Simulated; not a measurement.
# Bands, cutoff and cost in G0W0 for SiS2 (layers cut from the bulk crystal)

How do accuracy and time trade against each other in G0W0 on SiS2 (layers cut from the bulk crystal)?

Calculated with an electronic-structure code; G0W0 on PBEsol, plane waves, PAW; PAW set soft_1.

### Step 1. The structure

The cell holds 12 atoms: 8 S and 4 Si. Its edges and angles: a = 7.535 Å, b = 5.792 Å, c = 29.600 Å, α = 90.0°, β = 90.0°, γ = 90.0°. It derives from SiS2. Vacuum lies along c.

The structure was relaxed with PBEsol-D3(BJ). The runs that relaxed it are not among those shown. The Coulomb interaction is cut off across the vacuum.

### Step 2. 434 empty bands, screening to 28 eV

G0W0 replaces the xc potential by the self-energy, built once from these orbitals. Only a window of levels is corrected, while the sums run over the empty bands that the input names. This step takes PAW set soft_1 files.

Contents of input.yaml:

```yaml
crystal:
  lattice:
    - [7.535105924, 0.0, 0.0]
    - [0.0, 5.7924279103, 0.0]
    - [0.0, 0.0, 29.6]
  atoms:
    - { symbol: S, position: [0.6343013665, 0.0065079248, 0.4462796745] }
    - { symbol: S, position: [0.8656986335, 0.5065079248, 0.4462796745] }
    - { symbol: S, position: [0.1152475118, 0.9884982875, 0.4544088449] }
    - { symbol: S, position: [0.3847524882, 0.4884982875, 0.4544088449] }
    - { symbol: Si, position: [0.864458159, 0.8471403205, 0.4739566367] }
    - { symbol: Si, position: [0.635541841, 0.3471403205, 0.4739566367] }
    - { symbol: Si, position: [0.364458159, 0.5241198995, 0.5260433633] }
    - { symbol: Si, position: [0.135541841, 0.0241198995, 0.5260433633] }
    - { symbol: S, position: [0.8847524882, 0.8827619325, 0.5455911551] }
    - { symbol: S, position: [0.6152475118, 0.3827619325, 0.5455911551] }
    - { symbol: S, position: [0.1343013665, 0.3647522952, 0.5537203255] }
    - { symbol: S, position: [0.3656986335, 0.8647522952, 0.5537203255] }
  periodic: [true, true, false]
kpoints:
  mp_grid: { grid: [2, 2, 1] }
hamiltonian:
  xc: pbesol
  pseudopotentials: { kind: paw, paw: { folder: soft_1 }, xc_functional: pbe }
scf:
  occupations: { method: fixed }
gw:
  n_empty_bands: 434
  ecut_chi: 28
  qp_bands: [v4, c4]
  qp_kpoints: band_edges
  screening: { model: contour_deformation }
```

The run is started by

```bash
$ dft run input.yaml --threads 4 --pin off --max-ram 17510MiB --backend cpu --events-out ev --progress --plain --runs-dir out
```

Numbers of over 12 decimals in the logs are rounded to 6 here.

Log:

```text
Engine: dft, x86_64-unknown-linux-gnu
Pseudopotentials: kind: paw
Pseudopotential: S, paw, valence charge 6, recommended cutoff 420 eV (normal), soft_1/S.paw
Pseudopotential: Si, paw, valence charge 4, recommended cutoff 420 eV (normal), soft_1/Si.paw
Functional definition: PBEsol
  exchange = pbesol_x
  correlation = pbesol_c
Crystal: 12 atoms, lattice volume = 1291.938 Å³
Basis set: ecut = 420 eV, 25253 PW (Γ)
Bands: 44, of which v1, the nominal top of the filled ones, is band 32 counted from 1 (31 counted from 0)
Symmetry: 4 space group operations
Space group: P21/c (ITA 14), of the structure as read, at distance tolerance 1.1e-4 Å
k-points: 4
Non-local potential: S, projectors of the file, l = 0: 2, l = 1: 2, l = 2: 1
Non-local potential: Si, projectors of the file, l = 0: 2, l = 1: 2, l = 2: 1
PAW form: soft (Blöchl's): semilocal exchange-correlation on the pseudo side does not see the compensation charge
PAW frozen core: S, regenerated for the run's functional, and the local potential with it (the file was generated under x = pbe(κ = 0.804, μ = 0.219515), c = pbe(β = 0.066725))
PAW frozen core: Si, regenerated for the run's functional, and the local potential with it (the file was generated under x = pbe(κ = 0.804, μ = 0.219515), c = pbe(β = 0.066725))
PAW one-centre angular grid: S, 110 points (default); XC on 64 Gauss nodes
PAW one-centre angular grid: Si, 110 points (default); XC on 64 Gauss nodes
Initial density: superposition of atomic densities (neutral atoms: chi_scale 0, normalization atom)
Initial wavefunctions: pseudopotential atomic-orbital guess
Functional: x = pbesol(κ = 0.804, μ = 0.123457), c = pbesol(β = 0.046)
SCF iter   1: F=—  HF=-9574.801862 eV  |F-HF|=—  |Δ(HF+E_count)|=         —  Δρ=2.01e-2  dr2=5.63e0  ethr=3.10e-3  ⟨swp⟩=8.8  Hψ=1054  notcnv=0  defer=37
preconditioner: auto → Resta (q_TF=auto, 1.653 Å⁻¹)  ε∞=1.6  [insulator: Δε(μ)=3.649 eV  Ē_g=10.511 eV  n_scr=98 (ndim 8)  ℏωp=8.3 eV  f_vac=0.750  ε∞_Penn≈1.6  vacuum switching on, ρ_ref=8.0e-3 e/Å³]
SCF iter   2: F=—  HF=-9573.069411 eV  |F-HF|=—  |Δ(HF+E_count)|=    1.73e0  Δρ=8.45e-3  dr2=5.96e-1  ethr=3.10e-3  ⟨swp⟩=3.2  Hψ=388  notcnv=0  defer=36
SCF iter   3: F=—  HF=-9572.947952 eV  |F-HF|=—  |Δ(HF+E_count)|=   1.21e-1  Δρ=2.32e-3  dr2=5.78e-2  ethr=9.31e-4  ⟨swp⟩=3.0  Hψ=326  notcnv=0  defer=40
SCF iter   4: F=—  HF=-9572.944561 eV  |F-HF|=—  |Δ(HF+E_count)|=   3.39e-3  Δρ=6.22e-4  dr2=1.45e-2  ethr=9.04e-5  ⟨swp⟩=4.8  Hψ=379  notcnv=0  defer=40
SCF iter   5: F=—  HF=-9572.941326 eV  |F-HF|=—  |Δ(HF+E_count)|=   3.23e-3  Δρ=1.36e-4  dr2=2.04e-4  ethr=2.26e-5  ⟨swp⟩=3.5  Hψ=337  notcnv=0  defer=40
SCF iter   6: F=—  HF=-9572.941443 eV  |F-HF|=—  |Δ(HF+E_count)|=   1.17e-4  Δρ=4.93e-5  dr2=2.37e-5  ethr=3.19e-7  ⟨swp⟩=3.2  Hψ=407  notcnv=0  defer=40
SCF iter   7: F=—  HF=-9572.941464 eV  |F-HF|=—  |Δ(HF+E_count)|=   2.16e-5  Δρ=8.15e-6  dr2=9.30e-7  ethr=3.71e-8  ⟨swp⟩=2.5  Hψ=323  notcnv=0  defer=40
SCF iter   8: F=—  HF=-9572.941465 eV  |F-HF|=—  |Δ(HF+E_count)|=   7.93e-7  Δρ=2.54e-6  dr2=1.49e-7  ethr=1.56e-10  ⟨swp⟩=28.2  Hψ=1693  notcnv=0
SCF iter   9: F=-9572.941465 eV  HF=-9572.941465 eV  |F-HF|=2.84e-9  |Δ(HF+E_count)|=   6.44e-9  Δρ=9.45e-7  dr2=1.47e-8  ethr=1.56e-10  ⟨swp⟩=3.5  Hψ=410  notcnv=0
SCF 1 converged in 9 iterations: F = -9572.941465 eV  dr2 = 1.47e-8
  greatest PAW one-centre occupation: 0.862 electrons in one spin orbital (limit 2), on the S atom at site 8 (counted from 0), in its partial waves of l = 0
NSCF: frozen V_eff on 4 k-points
G₀W₀ screening: q 1/4
[... further progress lines ...]
SCF converged after 9 iterations
Free energy (F): -9572.941465 eV
Harris-Foulkes:  -9572.941465 eV  (|F-HF|=2.84e-9)
Internal energy: -9572.941465 eV  (E = F + TS)
E sigma→0 (E₀):  -9572.941465 eV
Fermi energy:    -6.487097 eV
--- Per-component energies (eV) ---
  E_band       = -747.583204
  E_kinetic    = 1017.405692
  E_local      = -50109.165811  (includes V_loc(G=0)·N_el)
  E_nonlocal   = 366.022208
  E_hartree    = 24457.840901
  E_xc         = -928.865257
  E_vxc        = -853.001876  (∫ρ·V_xc dr)
  E_paw        = -6729.414774  (= ΣΔE_a)
  E_vpaw       = -84.523922  (= ΣTr[D̂ρ^β])
  E_aug_tail   = 0.000135  (compensation charges beyond the density's cutoff)
  E_ewald      = 22352.613604
  E_core_change = 0.621838  (= ΣΔE_core)
  E_smearing   = -0.000000  (= −TS)
  E_closure    = -0.000000  (closes the sum)
  Σ components = -9572.941465   (vs F -9572.941465, Δ=0.00e0)
--- Band table (eV) ---
  k-point 0: bands = [... 28 lower, -6.7666, -6.7602, -6.6459, -6.4939, -3.1033, -2.8643, -2.3670, -2.1745, ... 8 higher]
  k-point 1: bands = [... 28 lower, -6.7246, -6.7246, -6.6291, -6.6291, -3.2575, -3.2575, -2.6242, -2.6242, ... 8 higher]
  k-point 2: bands = [... 28 lower, -7.0611, -7.0611, -6.7900, -6.7900, -2.5768, -2.5768, -2.0316, -2.0316, ... 8 higher]
  k-point 3: bands = [... 28 lower, -6.8472, -6.8472, -6.4871, -6.4871, -2.4481, -2.4481, -2.3251, -2.3251, ... 8 higher]
  ° read free of the cell's end (the report's vacuum.weakly_bound_levels)
--- G₀W₀: contour deformation, 5 samples at zero and on the imaginary axis and 1 off it, 4 q-points, 434 empty bands' worth ---
  eigenvalues of the whole cell's RPA ε∞ on this k-mesh (on a slab, of 1 + 4πα/V) = 1.1493, 1.7868, 1.9296; static W/v taken at q = 0 is 0.672270
  gw.qp_kpoints: band_edges: 4 of 4 stored k-points solved, in 1 pass; an edge of the gap read off the rows below is read off those points alone
    ik  band        ε_KS         Σx   Σc(E_QP)       V_xc       Z   E_QP_lin       E_QP  E_QP is
     0    29     -6.7666   -17.7039     2.5013   -14.5178  0.7741    -7.4601    -7.4515  root
     0    30     -6.7602   -18.0313     2.4526   -14.9475  0.7767    -7.3983    -7.3914  root
     0    31     -6.6459   -18.2212     2.3083   -15.3724  0.7814    -7.1911    -7.1864  root
     0    32     -6.4939   -18.0416     2.4700   -14.9608  0.7764    -7.1112    -7.1047  root
     0    33     -3.1033    -6.9586    -3.0708   -11.4029  0.8052    -1.6994    -1.7298  root
     0    34     -2.8643    -7.8563    -3.0682   -12.3998  0.8017    -1.3520    -1.3890  root
     0    35     -2.3670    -8.7356    -3.3163   -13.6849  0.7976    -0.6836    -0.7339  root
     0    36     -2.1745    -8.4384    -3.2853   -13.2002  0.8074    -0.6594    -0.6979  root
     1    29     -6.7246   -17.8339     2.5243   -14.6335  0.7742    -7.4089    -7.4006  root
     1    30     -6.7246   -17.8339     2.5243   -14.6335  0.7742    -7.4089    -7.4006  root
     1    31     -6.6291   -17.9924     2.4821   -14.8777  0.7750    -7.2688    -7.2617  root
     1    32     -6.6291   -17.9924     2.4821   -14.8777  0.7750    -7.2688    -7.2617  root
     1    33     -3.2575    -7.4186    -3.1631   -12.0258  0.8042    -1.7798    -1.8134  root
     1    34     -3.2575    -7.4186    -3.1631   -12.0258  0.8042    -1.7798    -1.8134  root
     1    35     -2.6242    -8.4116    -3.1236   -13.0885  0.8001    -1.0277    -1.0710  root
     1    36     -2.6242    -8.4116    -3.1236   -13.0885  0.8001    -1.0277    -1.0710  root
     2    29     -7.0611   -17.6736     2.4762   -14.5404  0.7737    -7.7260    -7.7180  root
     2    30     -7.0611   -17.6736     2.4762   -14.5404  0.7737    -7.7260    -7.7180  root
     2    31     -6.7900   -17.5504     2.4863   -14.3782  0.7730    -7.4846    -7.4759  root
     2    32     -6.7900   -17.5504     2.4863   -14.3782  0.7730    -7.4846    -7.4759  root
     2    33     -2.5768    -7.6908    -3.1951   -12.3897  0.7999    -1.0322    -1.0729  root
     2    34     -2.5768    -7.6908    -3.1951   -12.3897  0.7999    -1.0322    -1.0729  root
     2    35     -2.0316    -8.7598    -3.2824   -13.6928  0.7943    -0.3261    -0.3810  root
     2    36     -2.0316    -8.7598    -3.2824   -13.6928  0.7943    -0.3261    -0.3810  root
     3    29     -6.8472   -17.8169     2.4829   -14.6716  0.7749    -7.5174    -7.5095  root
     3    30     -6.8472   -17.8169     2.4829   -14.6716  0.7749    -7.5174    -7.5095  root
     3    31     -6.4871   -17.9532     2.4812   -14.8279  0.7759    -7.1386    -7.1313  root
     3    32     -6.4871   -17.9532     2.4812   -14.8279  0.7759    -7.1386    -7.1313  root
     3    33     -2.4481    -8.0248    -3.1558   -12.7134  0.8006    -0.8720    -0.9154  root
     3    34     -2.4481    -8.0248    -3.1558   -12.7134  0.8006    -0.8720    -0.9154  root
     3    35     -2.3251    -8.0548    -3.3544   -13.0008  0.7975    -0.6856    -0.7336  root
     3    36     -2.3251    -8.0548    -3.3544   -13.0008  0.7975    -0.6856    -0.7336  root
```

Run time: 85 s. Hardware: 4 threads of Intel Xeon 6975P-C (Granite Rapids), shared host; peak memory 6.6 GiB.

The column dr2 measures how far the density is from self-consistency, as an energy; F and HF (Harris–Foulkes) agree once it is small.

Numbers from this step:

```
bands summed                                 : 466
plane waves in the screening matrix          : 423
q-points in the mesh                         : 4
G0W0 gap on the mesh                         : 5.291 eV
k of the valence top                         : 0, 0, 0
k of the conduction bottom                   : 0, -0.5, 0
starting gap on the mesh                     : 3.230 eV
Z at the valence top                         : 0.7764
Z at the conduction bottom                   : 0.8042
least direct G0W0 gap on the computed points : 5.375 eV
```

The gap on the mesh goes from 3.23 eV to 5.29 eV, a correction of +2.06 eV. Between the two edge states, bare exchange in place of the xc potential would open the gap by 7.69 eV, and correlation takes back 5.63 eV.

### Step 3. 1037 empty bands, screening to 50 eV

Another rung: the empty bands reach about as high as the screening cutoff, so the two stay in balance.

input.yaml, as its differences from that of step 2:

```diff
@@ -26,5 +26,6 @@
   occupations: { method: fixed }
+  convergence: { dr2_threshold: 1.0e-10 }
 gw:
-  n_empty_bands: 434
-  ecut_chi: 28
+  n_empty_bands: 1037
+  ecut_chi: 50.0
   qp_bands: [v4, c4]
```

Log:

```text
[...]
Crystal: 12 atoms, lattice volume = 1291.938 Å³
Basis set: ecut = 420 eV, 25253 PW (Γ)
Bands: 44, of which v1, the nominal top of the filled ones, is band 32 counted from 1 (31 counted from 0)
[... 1 set-up line as in the run before ...]
[...]
k-points: 4
[...]
SCF iter   1: F=—  HF=-9574.801862 eV  |F-HF|=—  |Δ(HF+E_count)|=         —  Δρ=2.01e-2  dr2=5.63e0  ethr=3.10e-3  ⟨swp⟩=8.8  Hψ=1054  notcnv=0  defer=37
[...]
SCF iter  11: F=-9572.941465 eV  HF=-9572.941465 eV  |F-HF|=2.55e-11  |Δ(HF+E_count)|=  7.33e-10  Δρ=4.95e-8  dr2=2.76e-11  ethr=1.00e-12  ⟨swp⟩=28.2  Hψ=1661  notcnv=0
SCF 1 converged in 11 iterations: F = -9572.941465 eV  dr2 = 2.76e-11
[...]
NSCF: frozen V_eff on 4 k-points
G₀W₀ screening: q 1/4
[... further progress lines ...]
SCF converged after 11 iterations
Free energy (F): -9572.941465 eV
[...]
Internal energy: -9572.941465 eV  (E = F + TS)
E sigma→0 (E₀):  -9572.941465 eV
Fermi energy:    -6.487076 eV
[...]
--- Band table (eV) ---
  k-point 0: bands = [... 28 lower, -6.7666, -6.7602, -6.6458, -6.4938, -3.1033, -2.8643, -2.3670, -2.1745, ... 8 higher]
  k-point 1: bands = [... 28 lower, -6.7246, -6.7246, -6.6291, -6.6291, -3.2575, -3.2575, -2.6242, -2.6242, ... 8 higher]
  k-point 2: bands = [... 28 lower, -7.0611, -7.0611, -6.7900, -6.7900, -2.5768, -2.5768, -2.0316, -2.0316, ... 8 higher]
  k-point 3: bands = [... 28 lower, -6.8472, -6.8472, -6.4871, -6.4871, -2.4481, -2.4481, -2.3251, -2.3251, ... 8 higher]
  ° read free of the cell's end (the report's vacuum.weakly_bound_levels)
[...]
bands read: the sum over 1069 bands ends inside a degenerate multiplet in 3 slots, whose members it reads at an even weight; the widest, k=1: bands 1069 to 1070 (counted from 1) at 1/2 each
[...]
0    29     -6.7666   -17.7039     2.2866   -14.5178  0.7647    -7.6813    -7.6661  root
     0    30     -6.7602   -18.0313     2.2256   -14.9475  0.7670    -7.6315    -7.6183  root
     0    31     -6.6458   -18.2212     2.0746   -15.3724  0.7714    -7.4299    -7.4200  root
     0    32     -6.4938   -18.0416     2.2305   -14.9608  0.7666    -7.3569    -7.3441  root
     0    33     -3.1033    -6.9586    -3.2894   -11.4030  0.7984    -1.9278    -1.9483  root
     0    34     -2.8643    -7.8563    -3.2768   -12.3998  0.7943    -1.5716    -1.5976  root
     0    35     -2.3670    -8.7356    -3.5516   -13.6850  0.7891    -0.9343    -0.9692  root
     0    36     -2.1745    -8.4385    -3.5030   -13.2003  0.7991    -0.8891    -0.9157  root
[...]
3    33     -2.4481    -8.0248    -3.3823   -12.7134  0.7926    -1.1121    -1.1419  root
     3    34     -2.4481    -8.0248    -3.3823   -12.7134  0.7926    -1.1121    -1.1419  root
     3    35     -2.3251    -8.0549    -3.6059   -13.0008  0.7894    -0.9530    -0.9851  root
     3    36     -2.3251    -8.0549    -3.6059   -13.0008  0.7894    -0.9530    -0.9851  root
```

Run time: 6.2 min. Hardware: 4 threads; peak memory 9.9 GiB; 23 min of CPU time.

This step gave:

| Property | Result |
| --- | --- |
| bands summed | 1069 |
| plane waves in the screening matrix | 1061 |
| q-points in the mesh | 4 |
| G0W0 gap on the mesh | 5.310 eV |
| k of the valence top | 0, 0, 0 |
| k of the conduction bottom | 0, -0.5, 0 |
| starting gap on the mesh | 3.230 eV |
| Z at the valence top | 0.7666 |
| Z at the conduction bottom | 0.7973 |
| least direct G0W0 gap on the computed points | 5.396 eV |

Against the run with 2×2×1 mesh, 434 empty bands, screening to 28 eV, PAW set soft_1 files, the gap moves by +0.018 eV.

### Step 4. The runs together

Times are wall times on 4 threads of Intel Xeon 6975P-C (Granite Rapids), shared host, good to a factor of about two.

```csv
mesh,files,frequency,bands summed,cutoff (eV),start (eV),G0W0 (eV),time,host memory (GiB)
2×2×1,PAW set soft_1,contour deformation,466,28,3.230,5.291,85 s,6.6
2×2×1,PAW set soft_1,contour deformation,1069,50,3.230,5.310,6.2 min,9.9
```

How the two edges are built up, in eV (the quasiparticle level is the starting level plus Σx plus Σc less Vxc):

```csv
run,edge,start,Σx,Σc,Vxc,Z,QP
466 bands,valence top,-6.49,-18.04,2.47,-14.96,0.78,-7.10
466 bands,conduction bottom,-3.26,-7.42,-3.16,-12.03,0.80,-1.81
1069 bands,valence top,-6.49,-18.04,2.23,-14.96,0.77,-7.34
1069 bands,conduction bottom,-3.26,-7.42,-3.38,-12.03,0.80,-2.03
```

### Step 5. What came out

* 466 bands, 28 eV: 5.291 eV
* 1069 bands, 50 eV: 5.310 eV
* estimated limit in bands and cutoff: 5.32 eV
* mesh and start: 2×2×1, PBEsol

What this shows: A line in one over the bands through the two rungs gives 5.32 eV, +0.01 eV from the top rung; with two points alone it is an unchecked estimate. The rungs stand 0.03 eV (466 bands) and 0.01 eV (1069 bands) from it. From 466 to 1069 bands the gap moves by +0.02 eV while the time grows 4.4-fold. Σc changes by −0.24 eV at the valence top and −0.22 eV at the conduction bottom, so the levels themselves move more than the gap between them. The 2×2×1 mesh misses a band edge: over a band path and its finer mesh (run apart) the PBEsol gap is 3.16 eV, so the G0W0 gap over the zone may lie about 0.07 eV below its value on the mesh. Mesh or cutoff lie under what a gap needs, so these runs test behaviour and cost; their gaps are not to be quoted. The mesh in the plane is coarse for a sheet; gap and any exciton binding can still move on denser ones.

[Paths, hosts, dates, memory and timing lines, banners, echoed tables and standing remarks are left out of the program output.]

[Logs are printed without paths, hosts, clocks, repeated set-up lines and the standing remarks that a program may print on its own settings, such as how far it seeks lower states.]

[Runs of the session that timed out or met a known fault of the program may be left out.]

[Cells called generated may have been cut or substituted from an entry of the Crystallography Open Database or the Materials Project.]

[Hosts, paths, dates, database ids (printed as entryN), source tags and the programs' standing remarks are cut or masked in the printed files.]
